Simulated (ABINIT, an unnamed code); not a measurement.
# How the form of the self-energy moves the gap of SnS2 (Berndtite-2T)

How much does the gap of SnS2 (Berndtite-2T) depend on the approximation to the self-energy?

Program: ABINIT 10.8.3. Level of theory: PBE and many-body steps on it, plane waves. Results are calculated unless marked as measured.

The database entry behind the starting cell differs from later determinations by our own check (c about 0.5 % short), so it need not match the best structure at ambient conditions.

**1. The starting structure**

Symmetry: P-3m1, No. 164, trigonal system. Conventional cell: a = 3.639 Å, b = 3.639 Å, c = 5.868 Å, α = 90.00°, β = 90.00°, γ = 120.00°. Nearest to Sn lie 6 S at 2.56 Å. Nearest to S lie 3 Sn at 2.56 Å. Farther neighbours and most contacts between anions are not listed.

The cell and positions come from the Crystallography Open Database and are kept as given unless a step says otherwise.

**2. Empty states on the mesh, 3×3×4 mesh, 457 bands**

This step: ABINIT 10.8.3; DFT, PBE, plane waves, norm-conserving pseudopotentials.

The sums over transitions need many empty states on a uniform mesh; this step solves for them.

run.abi reads:

```
acell 3*1.0 Angstrom
rprim 
  3.639000000016 -0.000000000004 0.000000000000
  -1.819500000005 3.151466444388 0.000000000000
  0.000000000000 0.000000000000 5.868000000000
ntypat 2
znucl 50 16
natom 3
typat 1 2 2
xred 
  0.000000000000 0.000000000000 0.000000000000
  0.333333333333 0.666666666667 0.250000000000
  0.666666666667 0.333333333333 0.750000000000
pp_dirpath "pseudos"
pseudos "Sn.upf, S.upf"
ecut 38
ngkpt 3 3 4
nshiftk 1
shiftk 0 0 0
kptopt 1
chksymbreak 0
irdden 1
istwfk *1
nband 457
prtvol 0
optdriver 6
gwr_task "HDIAGO"
paral_kgb 0
occopt 1
indata_prefix "in"
outdata_prefix "out"
tmpdata_prefix "tmp"
```

Launch:

```sh
> OMP_NUM_THREADS=1 mpirun -n 8 abinit run.abi > log
```

What it wrote:

```text
.Version 10.8.3 of ABINIT. v10.8.2 released Aug 2026.

 Symmetries : space group P-3 m 1 (#164); Bravais hP (primitive hexag.)
[... echo of the input left out ...]
== DATASET  1 ==================================================================
-   mpi_nproc: 8, omp_nthreads: 1 (-1 if OMP is not activated)

--- !DatasetInfo
iteration_state: {dtset: 1, }
dimensions: {natom: 3, nkpt: 10, mband: 457, nsppol: 1, nspinor: 1, nspden: 1, mpw: 5155, }
cutoff_energies: {ecut:  38.0, pawecutdg:  -1.0, }
[...]
Indirect band gap semiconductor
 Fundamental gap:     1.733 (eV)
   VBM:     4.862 (eV) at k: [ 0.0000E+00,  0.0000E+00,  0.0000E+00]
   CBM:     6.594 (eV) at k: [-3.3333E-01,  0.0000E+00,  2.5000E-01]
 Direct gap:         1.967 (eV) at k: [ 0.0000E+00,  0.0000E+00,  0.0000E+00]

== END DATASET(S) ==============================================================
================================================================================

 -outvars: echo values of variables after computation  --------
           etotal      0.0000000000E+00
            nband         457
             nkpt          10
          spgroup         164
 [... the other variables as echoed above ...]

 Calculation completed.
```

It took 6.8 min on 8 MPI ranks of Arm Neoverse N1, shared host; peak memory 12 GiB.

Numbers from this step:

- gap: 1.733 eV
- k of the valence top: 0, 0, 0
- k of the conduction bottom: -0.3333, 0, 0.25
- least direct gap: 1.967 eV
- k points computed: 10
- lowest point of the top converged band, above the valence top: 188.3102 eV

On this mesh the gap is 1.733 eV.

The density comes from a self-consistent run that is not shown.

**3. Screening, 3×3×4 mesh, 193 bands, screening to 176.9 eV**

The RPA dielectric matrix is built and inverted for each q.

This step: RPA screening on PBE, plane waves, norm-conserving pseudopotentials.

Changes to run.abi since step 2:

```diff
@@ -21,10 +21,11 @@
 chksymbreak 0
-irdden 1
 istwfk *1
-nband 457
-prtvol 0
-optdriver 6
-gwr_task "HDIAGO"
-paral_kgb 0
 occopt 1
+irdwfk 1
+optdriver 3
+nband 193
+ecuteps 6.5
+inclvkb 2
+awtr 1
+symchi 1
 indata_prefix "in"
```

What it wrote:

```text
.Version 10.8.3 of ABINIT. v10.8.2 released Aug 2026.

 Symmetries : space group P-3 m 1 (#164); Bravais hP (primitive hexag.)
[... echo of the input left out ...]
== DATASET  1 ==================================================================
-   mpi_nproc: 8, omp_nthreads: 1 (-1 if OMP is not activated)

--- !DatasetInfo
iteration_state: {dtset: 1, }
dimensions: {natom: 3, nkpt: 10, mband: 193, nsppol: 1, nspinor: 1, nspden: 1, mpw: 5155, }
cutoff_energies: {ecut:  38.0, pawecutdg:  -1.0, }
electrons: {nelect:   3.40000000E+01, charge:   0.00000000E+00, occopt:   1.00000000E+00, tsmear:   1.00000000E-02, }

 SCREENING: Calculation of the susceptibility and dielectric matrices

 Based on a program developped by R.W. Godby, V. Olevano, G. Onida, and L. Reining.
 Incorporated in ABINIT by V. Olevano, G.-M. Rignanese, and M. Torrent.
.Using double precision arithmetic ; gwpc =  8

[... cell and pseudopotentials left out ...]
--------------------------------------------------------------------------------

 ==== K-mesh for the wavefunctions ====
 Number of points in the irreducible wedge :    10
[... list of points left out ...]
 Together with 12 symmetry operations and time-reversal symmetry
 yields    36 points in the full Brillouin Zone.

 ==== Q-mesh for the screening function ====
 Number of points in the irreducible wedge :    10
[... list of points left out ...]
 Together with 12 symmetry operations and time-reversal symmetry
 yields    36 points in the full Brillouin Zone.

 setmesh: FFT mesh size selected  =    24x   24x   45
          total number of points  =        25920

 vcoul_init : cutoff-mode = AUXILIARY_FUNCTION
 q-points for optical limit:   1
     1)      0.000010    0.000020    0.000030

- screening: taking advantage of time-reversal symmetry
- Maximum band index for partially occupied states nbvw = 17
- Remaining bands to be divided among processors   nbcw = 176
- Number of bands treated by each node ~22

 Number of electrons calculated from density =   34.0000; Expected =   34.0000
 average of density, n =  0.074868
 r_s =    1.4719
 omega_plasma =   26.3939 [eV]

 calculating chi0 at frequencies [eV] :
  1    0.000000E+00    0.000000E+00
  2    0.000000E+00    2.639395E+01

--------------------------------------------------------------------------------
  q-point number  1        q = ( 0.000000, 0.000000, 0.000000) [r.l.u.]
--------------------------------------------------------------------------------
[... chi0 elements left out ...]
 For q-point:  0.000010 0.000020 0.000030
  dielectric constant =  10.8508
  dielectric constant without local fields =  12.6274

  Average fulfillment of the sum rule on Im[epsilon] for q-point    1 :     74.98  [%]
[... wings left out ...]
  q-point number  2        q = ( 0.333333, 0.000000, 0.000000) [r.l.u.]
--------------------------------------------------------------------------------
[... chi0 elements left out ...]
  Average fulfillment of the sum rule on Im[epsilon] for q-point    2 :     78.67  [%]

 [... 8 further q-points ...]
```

Elapsed: 3 min, on 8 MPI ranks; peak memory 2.2 GiB.

Numbers from this step:

| Property | Result |
| --- | --- |
| ε∞ with local fields, on this mesh, along the program's q direction | 10.85 |
| the same without local fields | 12.63 |
| plasma frequency | 26.39 eV |
| plane waves in the screening matrix | 373 |

Local fields lower ε∞ by 14 %. On a Γ-centred mesh this coarse the value itself is usually too large, while a short band sum pulls it down.

**4. G0W0, Godby-Needs plasmon pole**

The self-energy is evaluated for the states that the input lists, and the levels follow from it, in one-shot runs by the linearised quasiparticle equation.

This step: G0W0 on PBE, plane waves, norm-conserving pseudopotentials.

Changes to run.abi since step 3:

```diff
@@ -24,8 +24,17 @@
 irdwfk 1
-optdriver 3
+optdriver 4
 nband 193
+gwcalctyp 0
+ecutsigx 38
+symsigma 1
+nkptgw 2
+kptgw 
+  0.0000000000 0.0000000000 0.0000000000
+  -0.3333333333 0.0000000000 0.2500000000
+bdgw 
+  15 19
+  16 19
 ecuteps 6.5
-inclvkb 2
-awtr 1
-symchi 1
+irdscr 1
+ppmodel 1
 indata_prefix "in"
```

What it wrote:

```text
.Version 10.8.3 of ABINIT. v10.8.2 released Aug 2026.

 Symmetries : space group P-3 m 1 (#164); Bravais hP (primitive hexag.)
[... echo of the input left out ...]
== DATASET  1 ==================================================================
-   mpi_nproc: 8, omp_nthreads: 1 (-1 if OMP is not activated)

--- !DatasetInfo
iteration_state: {dtset: 1, }
dimensions: {natom: 3, nkpt: 10, mband: 193, nsppol: 1, nspinor: 1, nspden: 1, mpw: 5155, }
cutoff_energies: {ecut:  38.0, pawecutdg:  -1.0, }
electrons: {nelect:   3.40000000E+01, charge:   0.00000000E+00, occopt:   1.00000000E+00, tsmear:   1.00000000E-02, }

 SIGMA: Calculation of the GW corrections

 Based on a program developped by R.W. Godby, V. Olevano, G. Onida, and L. Reining.
 Incorporated in ABINIT by V. Olevano, G.-M. Rignanese, and M. Torrent.
.Using double precision arithmetic ; gwpc =  8

[... cell and pseudopotentials left out ...]
--------------------------------------------------------------------------------

 ==== K-mesh for the wavefunctions ====
 Number of points in the irreducible wedge :    10
[... list of points left out ...]
 Together with 12 symmetry operations and time-reversal symmetry
 yields    36 points in the full Brillouin Zone.

 ==== Q-mesh for screening function ====
 Number of points in the irreducible wedge :    10
[... list of points left out ...]
 Together with 12 symmetry operations and time-reversal symmetry
 yields    36 points in the full Brillouin Zone.

 vcoul_init : cutoff-mode = AUXILIARY_FUNCTION
 q-points for optical limit:   1
     1)      0.000010    0.000020    0.000030
 setmesh: FFT mesh size selected  =    36x   36x   64
          total number of points  =        82944

 Number of electrons calculated from density =   34.0000; Expected =   34.0000
 average of density, n =  0.074868
 r_s =    1.4719
 omega_plasma =   26.3939 [eV]

 === KS Band Gaps ===
  >>>> For spin  1
   Minimum direct gap =   1.9668 [eV], located at k-point      :   0.0000  0.0000  0.0000
   Fundamental gap    =   1.7326 [eV], Top of valence bands at :   0.0000  0.0000  0.0000
                                       Bottom of conduction at :  -0.3333  0.0000  0.2500
 SIGMA fundamental parameters:
 PLASMON POLE MODEL  1
 number of plane-waves for SigmaX                 5155
 number of plane-waves for SigmaC and W            373
 number of plane-waves for wavefunctions          5155
 number of bands                                   193
 number of independent spin polarizations            1
 number of spinorial components                      1
 number of k-points in IBZ                          10
 number of q-points in IBZ                          10
 number of symmetry operations                      12
 number of k-points in BZ                           36
 number of q-points in BZ                           36
 number of frequencies for dSigma/dE                 9
 frequency step for dSigma/dE [eV]                0.25
 number of omega for Sigma on real axis              0
 max omega for Sigma on real axis  [eV]           0.00
 zcut for avoiding poles [eV]                     0.10

 EPSILON^-1 parameters (SCR file):
 dimension of the eps^-1 matrix on file            373
 dimension of the eps^-1 matrix used               373
 number of plane-waves for wavefunctions          5155
 number of bands                                   193
 number of q-points in IBZ                          10
 number of frequencies                               2
 number of real frequencies                          1
 number of imag frequencies                          1

 matrix elements of self-energy operator (all in [eV])

 Perturbative Calculation

--- !SelfEnergy_ee
iteration_state: {dtset: 1, }
kpoint     : [   0.000,    0.000,    0.000, ]
spin       : 1
KS_gap     :    1.967
QP_gap     :    2.990
Delta_QP_KS:    1.023
data: !SigmaeeData |
     Band     E0 <VxcDFT>   SigX SigC(E0)      Z dSigC/dE  Sig(E)    E-E0       E
       15   4.476 -13.684 -16.146   1.769   0.775  -0.290 -14.222  -0.538   3.938
       16   4.476 -13.684 -16.146   1.769   0.775  -0.290 -14.222  -0.538   3.938
       17   4.862 -13.525 -15.648   1.427   0.780  -0.282 -14.068  -0.543   4.319
       18   6.828 -13.105  -9.127  -3.382   0.804  -0.243 -12.625   0.480   7.308
       19   8.516 -10.945  -6.271  -4.123   0.814  -0.228 -10.497   0.448   8.964

--- !SelfEnergy_ee
iteration_state: {dtset: 1, }
kpoint     : [  -0.333,    0.000,    0.250, ]
spin       : 1
KS_gap     :    2.150
QP_gap     :    3.179
Delta_QP_KS:    1.029
data: !SigmaeeData |
     Band     E0 <VxcDFT>   SigX SigC(E0)      Z dSigC/dE  Sig(E)    E-E0       E
       16   4.028 -13.011 -15.554   1.775   0.779  -0.283 -13.609  -0.599   3.429
       17   4.444 -13.515 -15.948   1.719   0.776  -0.288 -14.069  -0.555   3.889
       18   6.594 -12.705  -8.907  -3.207   0.803  -0.245 -12.230   0.475   7.069
       19   9.768 -11.195  -6.414  -4.215   0.807  -0.239 -10.738   0.457  10.225

== END DATASET(S) ==============================================================
================================================================================

 -outvars: echo values of variables after computation  --------
           etotal      0.0000000000E+00
            nband         193
             nkpt          10
          spgroup         164
 [... the other variables as echoed above ...]

 Calculation completed.
```

It took 48 s on 8 MPI ranks; peak memory 2.2 GiB.

Numbers from this step:

- G0W0 gap on the points computed: 2.75 eV
- starting gap on the mesh: 1.733 eV
- k of the valence top: 0, 0, 0
- k of the conduction bottom: -0.3333, 0, 0.25
- Z at the valence top: 0.78
- Z at the conduction bottom: 0.803
- least direct G0W0 gap on the computed points: 2.989 eV

The gap on the mesh goes from 1.73 eV to 2.75 eV, a correction of +1.02 eV.

(Continued in part 2 of 2.)

[Paths, hosts, dates, memory and timing lines, banners, echoed tables and standing remarks are left out of the program output.]

[Logs are printed without paths, hosts, clocks, repeated set-up lines and the standing remarks that a program may print on its own settings, such as how far it seeks lower states.]

[Runs of the session that timed out or met a known fault of the program may be left out.]

[Hosts, paths, dates, database ids (printed as entryN), source tags and the programs' standing remarks are cut or masked in the printed files.]

[G0W0 gaps are taken among the corrected bands and points alone; a level outside them can change the order at an edge.]

[Where the unnamed code stands beside ABINIT at settings called matched, ABINIT's density can come from a denser mesh and the files from another edition; pairs whose starting gaps differed by over 0.03 eV were left out, so agreement reads better than it is.]
